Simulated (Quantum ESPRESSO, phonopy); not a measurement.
## NaF: gap against volume, fitted and tested on a withheld row

System: NaF, 1 Na and 1 F in the cell, space group Fm-3m. From the study “Grüneisen parameters and expansion of NaF (Fm-3m)”.

Method: DFT PBEsol, scalar-relativistic, plane waves, GBRV ultrasoft pseudopotentials (Quantum ESPRESSO 7.5). Settings shared by all rows: cutoff 45 Ry. The q-mesh is coarse, and the expansion can converge slowly with it.

Results; the value marked ? is withheld:

| volume (Å³/atom) | gap (eV) |
| --- | --- |
| 12.153 | 6.276 |
| 12.341 | 6.196 |
| 12.529 | 6.118 |
| 12.717 | ? |
| 12.905 | 5.971 |
| 13.156 | 5.878 |

**Question.** Choose a law, fit it, and give the withheld gap (volume = 12.717 Å³/atom).

**Law.** While the same band edges bound the gap, it moves smoothly with the deformation; a parabola in u = ln(V/12.717) holds the slope and its change. In symbols, E_g = c0 + c1 u + c2 u², with gap in eV.

**Fit.** Least squares on 5 rows gives c0 = 6.0433, c1 = -4.98155 and c2 = 3.29853.

| volume (Å³/atom) | u | computed | fit | computed − fit |
| --- | --- | --- | --- | --- |
| 12.153 | -0.045364 | 6.276 | 6.2761 | -0.0001 |
| 12.341 | -0.030013 | 6.196 | 6.1958 | 0.0002 |
| 12.529 | -0.014894 | 6.118 | 6.1182 | -0.0002 |
| 12.905 | 0.014675 | 5.971 | 5.9709 | 0.0001 |
| 13.156 | 0.033938 | 5.878 | 5.8780 | 0.0000 |

The slope at u = 0 is -4.98 eV per unit of ln V, the volume deformation potential of the gap.

**Prediction.** At volume = 12.717 Å³/atom, u = 0, so the law predicts 6.0433 eV. The computed value is 6.043 eV, within one unit of its last digit of the prediction. The row lies between fitted rows, so this is an interpolation. The miss is of the size of the rounding of the printed values.

Wall times in the study that this comes from, which may hold more runs than are used here (PBEsol, NaF, cutoff 45 Ry), on shared hosts:

| program | run | atoms | k-mesh | supercell | hardware | runs | wall time |
| --- | --- | --- | --- | --- | --- | --- | --- |
| Quantum ESPRESSO's pw.x | SCF | 2 | 6×6×6 | – | 8 MPI ranks of Arm Neoverse V2 | 1 | 1.3 s |
| Quantum ESPRESSO's pw.x | cell relaxation | 2 | 8×8×8 | – | 8 MPI ranks of Arm Neoverse V2 | 1 | 4.9 s |
| Quantum ESPRESSO's pw.x | SCF | 2 | 8×8×8 | – | 8 MPI ranks of Arm Neoverse V2 | 6 | 1.6 to 1.7 s each |
| Quantum ESPRESSO's ph.x | phonons by linear response | 2 | 8×8×8 | – | 8 MPI ranks of Arm Neoverse V2 | 6 | 16 s each |
| Quantum ESPRESSO's pw.x | SCF | 16 in the unit cell | 3×3×3 | 2×2×2 | 4 MPI ranks of Arm Neoverse V2 | 7 | 29 to 33 s each |

Each time is that of one step. Some steps read the files of earlier runs, which need not all be listed here.

[Hosts, paths, dates, database ids (printed as entryN), source tags and the programs' standing remarks are cut or masked in the printed files.]

[A step with changed settings may run another functional than the one named; its input shows which.]
